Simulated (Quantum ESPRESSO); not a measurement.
**Angle-resolved view of monolayer T-CdCl2, strain +2 %**

Wanted: the bands by layer, the work function or ionisation potential, and valence spectra of monolayer T-CdCl2, strain +2 %. Spin–orbit coupling is left out of the bands unless a step names it.

Main program and level: Quantum ESPRESSO 7.5; DFT, PBEsol, plane waves, ultrasoft GBRV pseudopotentials, scalar-relativistic.

Report form: the programs' logs are mostly left out.

### Step 1. The starting structure

The cell holds 3 atoms: 2 Cl and 1 Cd. Cell: a = 3.927 Å, b = 3.927 Å, c = 17.910 Å, α = 90.0°, β = 90.0°, γ = 120.0°. It derives from CdCl2. How the cell was made: sheets cut from a layered crystal; 1 sheet; biaxial strain (%): 2. Regions: L1, 1 atom (1 Cl); L2, 1 atom (1 Cd); L3, 1 atom (1 Cl). Vacuum lies along c.

### Step 2. Relaxation

The cut or typed positions aren't at rest, and spectra shift with geometry, so the relaxation comes first. A dispersion term is on.

Contents of relax.in:

```
&control
  calculation = 'relax'
  prefix = 'pes'
  outdir = './tmp'
  pseudo_dir = './pp'
  tprnfor = .true.
  nstep = 45
  forc_conv_thr = 0.00117
/
&system
  ibrav = 0
  nat = 3
  ntyp = 2
  ecutwfc = 40.0
  ecutrho = 200.0
  occupations = 'smearing'
  nbnd = 21
  smearing = 'fd'
  degauss = 0.00147
  vdw_corr = 'dft-d3'
  dftd3_version = 4
/
&electrons
  conv_thr = 1.8e-08
  mixing_beta = 0.3
  electron_maxstep = 120
  mixing_mode = 'local-TF'
/
&ions
/
ATOMIC_SPECIES
Cl 35.4500 cl_pbesol_v1.4.uspp.F.UPF
Cd 112.4140 cd_pbesol_v1.uspp.F.UPF
CELL_PARAMETERS angstrom
 3.927000000 0.000000000 0.000000000
 -1.963500000 3.400881761 0.000000000
 0.000000000 0.000000000 17.910000000
ATOMIC_POSITIONS crystal
Cl 0.333333333 0.666666667 0.581239531
Cd 0.666666667 0.333333333 0.500000000
Cl 0.000000000 0.000000000 0.418760469
K_POINTS automatic
6 6 1 0 0 0
```

The run is started by

```sh
$ OMP_NUM_THREADS=1 mpirun -n 4 pw.x -nk 4 -in relax.in > relax.out
```

The job ended after 81 s (4 MPI ranks of Arm Neoverse V1, shared host).

The steps of the relaxation:

```
step  energy less that of the first step (eV)  largest force (eV/Å)
   1                                   0.0000                0.4449
   2                                  -0.0077                0.3993
   3                                  -0.0152                0.3475
   4                                  -0.0246                0.2689
   5                                  -0.0340                0.1477
   6                                  -0.0380                0.0053
   7                                  -0.0380                0.0003
```

The atoms that moved most (Å):

```
atom     dx     dy      dz  length
 Cl1  0.000  0.000  -0.084   0.084
 Cl3  0.000  0.000   0.084   0.084
```

The relaxed structure:

```cif
data_structure
_symmetry_space_group_name_H-M 'P 1'
_symmetry_Int_Tables_number 1
_cell_length_a 3.9270
_cell_length_b 3.9270
_cell_length_c 17.9100
_cell_angle_alpha 90.000
_cell_angle_beta 90.000
_cell_angle_gamma 120.000
_cell_volume 239.19
loop_
_atom_site_label
_atom_site_type_symbol
_atom_site_fract_x
_atom_site_fract_y
_atom_site_fract_z
_atom_site_occupancy
Cl1 Cl 0.33333 0.66667 0.57657 1
Cd2 Cd 0.66667 0.33333 0.50000 1
Cl3 Cl 0.00000 0.00000 0.42343 1
```

Numbers from this step:

```yaml
free_energy: -2464.7321 eV
fermi_energy: -2.474 eV
gap_on_the_k_mesh: 3.871 eV
```

The relaxation ends 13 meV an atom lower, with a largest force of 2.6e-4 eV/Å.

### Step 3. Self-consistent run

The self-consistent run comes first.

Contents of scf.in:

```
&control
  calculation = 'scf'
  prefix = 'pes'
  outdir = './tmp'
  pseudo_dir = './pp'
  tprnfor = .true.
/
&system
  ibrav = 0
  nat = 3
  ntyp = 2
  ecutwfc = 40.0
  ecutrho = 200.0
  occupations = 'smearing'
  nbnd = 21
  smearing = 'fd'
  degauss = 0.00147
/
&electrons
  conv_thr = 1.8e-08
  mixing_beta = 0.3
  electron_maxstep = 120
  mixing_mode = 'local-TF'
/
ATOMIC_SPECIES
Cl 35.4500 cl_pbesol_v1.4.uspp.F.UPF
Cd 112.4140 cd_pbesol_v1.uspp.F.UPF
CELL_PARAMETERS angstrom
 3.926999720 0.000000000 0.000000000
 -1.963499860 3.400879930 0.000000000
 0.000000000 0.000000000 17.909997220
ATOMIC_POSITIONS crystal
Cl 0.333333330 0.666666670 0.576567210
Cd 0.666666670 0.333333330 0.500000000
Cl 0.000000000 0.000000000 0.423432790
K_POINTS automatic
12 12 1 0 0 0
```

The run is started by

```sh
$ OMP_NUM_THREADS=1 mpirun -n 4 pw.x -nk 4 -in scf.in > scf.out
```

It took 28 s on 4 MPI ranks.

Numbers from this step:

```yaml
free_energy: -2464.3635 eV
```

### Step 4. Planar potential and vacuum level

pp.x writes the bare plus Hartree potential and average.x takes its planar mean, whose flat part in the vacuum is the vacuum level.

Contents of pp.in:

```
&inputpp
  prefix = 'pes'
  outdir = './tmp'
  filplot = 'v.dat'
  plot_num = 11
/
```

Contents of average.in:

```
1
v.dat
1.0
400
3
3.779
```

The run is started by

```sh
$ OMP_NUM_THREADS=1 pp.x -in pp.in > pp.out
$ OMP_NUM_THREADS=1 average.x < average.in > average.out
```

It took 2.1 s on 1 MPI rank.

This step gave:

| Item | Value |
| --- | --- |
| ionisation potential, upper face | 8.002 eV |
| upper vacuum level less the lowest empty level (Kohn–Sham affinity) | 4.130 eV |
| ionisation potential, lower face | 8.002 eV |

From the valence-band maximum. Table of planar mean, electrostatic potential by z:

```
z (Å)  planar mean, electrostatic potential (eV)
  0.0                                       8.00
  0.5                                       8.00
  1.0                                       8.00
  1.5                                       8.00
  2.0                                       8.00
  2.5                                       8.00
  3.0                                       8.00
  3.5                                       8.00
  4.0                                       8.00
  4.5                                       8.00
  5.0                                       8.00
  5.5                                       7.97
  6.0                                       7.83
  6.5                                       7.09
  7.0                                       3.13
  7.5                                      -6.40
  8.0                                      -3.10
  8.5                                      -2.42
  9.0                                      -4.09
  9.5                                      -1.98
 10.0                                      -4.29
 10.5                                      -5.21
 11.0                                       4.38
 11.5                                       7.33
 12.0                                       7.88
 12.5                                       7.98
 13.0                                       8.00
 13.5                                       8.00
 14.0                                       8.00
 14.5                                       8.00
 15.0                                       8.00
 15.5                                       8.00
 16.0                                       8.00
 16.5                                       8.00
 17.0                                       8.00
 17.5                                       8.00
```

### Step 5. Bands by layer

The bands are solved at chosen points on the fixed potential, and their plane-wave coefficients give each state's share by layer.

Contents of bands.in:

```
&control
  calculation = 'bands'
  prefix = 'pes'
  outdir = './tmp'
  pseudo_dir = './pp'
  verbosity = 'high'
/
&system
  ibrav = 0
  nat = 3
  ntyp = 2
  ecutwfc = 40.0
  ecutrho = 200.0
  occupations = 'smearing'
  nbnd = 21
  smearing = 'fd'
  degauss = 0.00147
/
&electrons
  conv_thr = 1.8e-08
  mixing_beta = 0.3
  electron_maxstep = 120
  mixing_mode = 'local-TF'
  diago_full_acc = .true.
/
ATOMIC_SPECIES
Cl 35.4500 cl_pbesol_v1.4.uspp.F.UPF
Cd 112.4140 cd_pbesol_v1.uspp.F.UPF
CELL_PARAMETERS angstrom
 3.926999720 0.000000000 0.000000000
 -1.963499860 3.400879930 0.000000000
 0.000000000 0.000000000 17.909997220
ATOMIC_POSITIONS crystal
Cl 0.333333330 0.666666670 0.576567210
Cd 0.666666670 0.333333330 0.500000000
Cl 0.000000000 0.000000000 0.423432790
K_POINTS crystal
48
 0.33333333 0.33333333 0.00000000 1
 0.31666667 0.31666667 0.00000000 1
 0.30000000 0.30000000 0.00000000 1
 0.28333333 0.28333333 0.00000000 1
 0.26666667 0.26666667 0.00000000 1
 0.25000000 0.25000000 0.00000000 1
 ! [... 40 more points ...]
 0.36666667 0.26666667 0.00000000 1
 0.35000000 0.30000000 0.00000000 1
```

The run is started by

```sh
$ OMP_NUM_THREADS=1 mpirun -n 4 pw.x -nk 4 -in bands.in > bands.out
```

Run time: 38 s. Hardware: 4 MPI ranks; 2.5 min of CPU time.

A(k,E), total over k along the path and E. Zero: valence-band maximum.

Ten even steps from '_' (0.01 eV⁻¹) to '@' (4.15 eV⁻¹), each cell a mean:
```
::----------::..____________________........____..::------::
____________..::--..____________----::::::--------..________
__________________::--::....----..__________________________
______________________::::::________________________________
____________________________________________________________
____________________________________________________________
____________________________________________________________
____________________________________________________________
____________________________________________________________
____________________________________________________________
::::::----::....::--==++****==--------======++++++==--::::::
**++++++++**##@@@@@@@@%%@@%%@@@@%%**++====--------==++++++**
______::--==--::==####******####****++==----::::::::..______
::--==--::--++##++..__________..--========++++++========--::
%%********++--..__________________..----::........--====**%%
::::::::..____..::::------------::..__..::----------==----::
__......::------::..__________..::------::::::::::........__
------::..______________________________..::----------------
____________________________________________________________
____________________________________________________________
____________________________________________________________
__________________________________________............______
```
Columns: k along the path (Å⁻¹) from 0 to 2.52; rows upwards: E (eV) from -5.55 to 5.39.

A(k,E), top over k along the path and E. Zero: valence-band maximum.

Values in eV⁻¹, 12 rows by 16 columns, each cell a mean:
```
0.19 0.21 0.22 0.22 0.17 0.03 0.02 0.02 0.09 0.21 0.22 0.23 0.23 0.24 0.23 0.19
0.01 0.01 0.01 0.02 0.08 0.22 0.22 0.22 0.17 0.03 0.02 0.02 0.03 0.02 0.01 0.01
0.01 0.01 0.01 0.01 0.01 0.02 0.03 0.02 0.01 0.01 0.01 0.01 0.01 0.01 0.01 0.01
0.01 0.01 0.01 0.01 0.01 0.01 0.01 0.01 0.01 0.01 0.01 0.01 0.01 0.01 0.01 0.01
0.02 0.02 0.02 0.02 0.02 0.03 0.03 0.03 0.02 0.02 0.02 0.02 0.02 0.02 0.02 0.02
0.21 0.26 0.23 0.18 0.23 0.40 0.59 0.49 0.36 0.35 0.38 0.44 0.48 0.39 0.27 0.21
0.53 0.52 0.71 0.92 1.06 1.33 1.23 1.29 1.18 0.88 0.61 0.45 0.39 0.45 0.50 0.53
0.56 0.61 0.57 0.65 0.54 0.15 0.09 0.10 0.31 0.56 0.58 0.57 0.59 0.62 0.63 0.57
0.53 0.46 0.29 0.20 0.27 0.27 0.26 0.27 0.27 0.25 0.29 0.36 0.37 0.38 0.43 0.52
0.29 0.29 0.26 0.15 0.04 0.03 0.02 0.02 0.03 0.08 0.22 0.28 0.31 0.30 0.30 0.29
0.02 0.02 0.01 0.01 0.01 0.01 0.01 0.01 0.01 0.01 0.01 0.02 0.02 0.02 0.02 0.02
0.01 0.01 0.01 0.01 0.00 0.00 0.00 0.00 0.00 0.00 0.01 0.02 0.02 0.02 0.02 0.01
```
Columns: k along the path (Å⁻¹) from 0 to 2.52; rows upwards: E (eV) from -5.55 to 5.39.

A(k,E), middle over k along the path and E. Zero: valence-band maximum.

Ten even steps from '0' (0.00 eV⁻¹) to '9' (0.58 eV⁻¹), each cell a mean:
```
778899720000000001344221258877
000001377300000168766777741000
000000001674347720000000000000
000000000014651000000000000000
000000000000000000000000000000
000000000000000000000000000000
000000000000000000000000000000
000000000000000000000000000000
000000000000000000000000000000
000000000000000000000000000000
222332211234443222233344433222
654456789888888887655433334456
000133324664445655544333221000
122224785100000145445555444321
988897310000000001452111134689
333211114677777642114544444443
111346764211111246765433222111
555431000000000000013455555555
000000000000000000000000000000
000000000000000000000000000000
000000000000000000000111111100
122222000000000000014677776521
```
Columns: k along the path (Å⁻¹) from 0 to 2.52; rows upwards: E (eV) from -5.55 to 5.39.

Peaks of A(k,E) at the labelled points: for each region the eleven nearest the zero at most, each over 6 % of that point's highest, and the highest may be left out; weight and spread sum the levels within three half widths or 0.3 eV, so near peaks share levels. Peaks of the spectral function, the first 40 of 42 rows:

```
point  weight on  E (eV)  A (1/eV)  weight near the peak  rms spread of levels (eV)
    K      total   -3.25     3.241                     1                          0
    K      total   -1.99     6.579                     2                          0
    K      total   -1.59      3.56                     1                          0
    K      total   -0.15     6.402                     2                          0
    K        top   -3.25      0.95                 0.293                          0
    K        top   -1.99     2.113                 0.638                          0
    K        top   -1.59     1.411                 0.407                          0
    K        top   -0.15     2.218                 0.693                          0
    K     middle   -3.25     0.743                  0.23                          0
    K     middle   -1.99     1.324                 0.411                          0
    K     middle   -1.59     0.225                 0.045                          0
    K     middle   -0.15     0.862                 0.269                          0
    Γ      total   -2.41     3.209                     1                          0
    Γ      total   -0.59     7.755                     3                      0.063
    Γ      total   -0.01     6.698                     2                          0
    Γ      total    3.87     3.199                     1                          0
    Γ        top   -2.41     0.858                 0.266                          0
    Γ        top   -0.59      2.84                 1.055                       0.06
    Γ        top   -0.01     2.549                 0.765                          0
    Γ        top    3.87     0.747                 0.233                          0
    Γ     middle   -2.41     0.989                 0.311                          0
    Γ     middle   -0.49     0.864                 0.359                      0.066
    Γ     middle   -0.01     0.661                 0.193                          0
    Γ     middle    3.87     0.966                 0.303                          0
    M      total   -3.19     3.259                     1                          0
    M      total   -2.51     3.285                     1                          0
    M      total   -1.49     3.407                     1                          0
    M      total   -1.07      3.43                     1                          0
    M      total   -0.03     5.634                     2                      0.037
    M      total    4.81      3.18                     1                          0
    M        top   -3.19     0.953                 0.292                          0
    M        top   -2.51     1.115                 0.341                          0
    M        top   -1.49     1.222                 0.361                          0
    M        top   -1.07     1.159                 0.337                          0
    M        top   -0.03     2.043                 0.723                      0.037
    M        top    4.81     0.808                 0.254                          0
    M     middle   -3.19     0.785                 0.242                          0
    M     middle   -2.51     0.542                 0.163                          0
    M     middle   -1.49     0.419                 0.119                          0
    M     middle   -1.07     0.548                 0.162                          0
```

States with weight above 0.08 nearest the zero at K of the zone, within the window kept, -5.8 to 5.4 eV (levels that the program groups as degenerate share a row):

```
E (eV)  weight, total  weight, top  weight, middle
 -5.85           1.00         0.06            0.57
 -3.26           1.00         0.29            0.23
 -2.00           2.00         0.64            0.41
 -1.58           1.00         0.41            0.04
 -0.15           2.00         0.69            0.27
```

States with weight above 0.08 nearest the zero at Γ of the zone, within the window kept, -5.8 to 5.4 eV (levels that the program groups as degenerate share a row):

```
E (eV)  weight, total  weight, top  weight, middle
 -2.41           1.00         0.27            0.31
 -0.60           2.00         0.76            0.16
 -0.47           1.00         0.29            0.20
 -0.01           2.00         0.77            0.19
  3.87           1.00         0.23            0.30
```

States with weight above 0.08 nearest the zero at M of the zone, within the window kept, -5.8 to 5.4 eV (levels that the program groups as degenerate share a row):

```
E (eV)  weight, total  weight, top  weight, middle
 -5.78           1.00         0.01            0.90
 -5.72           1.00         0.06            0.71
 -3.20           1.00         0.29            0.24
 -2.50           1.00         0.34            0.16
 -1.50           1.00         0.36            0.12
 -1.07           1.00         0.34            0.16
 -0.07           1.00         0.31            0.18
  0.00           1.00         0.41            0.06
  4.81           1.00         0.25            0.33
```

### Step 6. Outcome

```json
{"ionisation potential": "8.00 eV", "electron affinity (Kohn–Sham)": "4.13 eV"}
```

In words: The valence top of monolayer T-CdCl2, strain +2 % lies 8.00 eV below the vacuum and the lowest empty level 4.13 eV. The gap on the path is nearly direct (the least direct gap, at Γ, is within 0.03 eV). The strain counts from the parent's lattice, not from this functional's own. Spin–orbit coupling is left out, which matters for the heavy atoms here. The affinity uses the Kohn–Sham gap, which is too small, so the true affinity is lower and the true ionisation potential usually higher.

[Logs are printed without paths, hosts, clocks, repeated set-up lines and the standing remarks that a program may print on its own settings, such as how far it seeks lower states.]

[Hosts, paths, dates, database ids (printed as entryN), source tags and the programs' standing remarks are cut or masked in the printed files.]

[Maps of the electrostatic potential energy from the unnamed code leave out the sawtooth potential of an applied field or a dipole correction, so their vacuum need not be flat; work functions include it.]
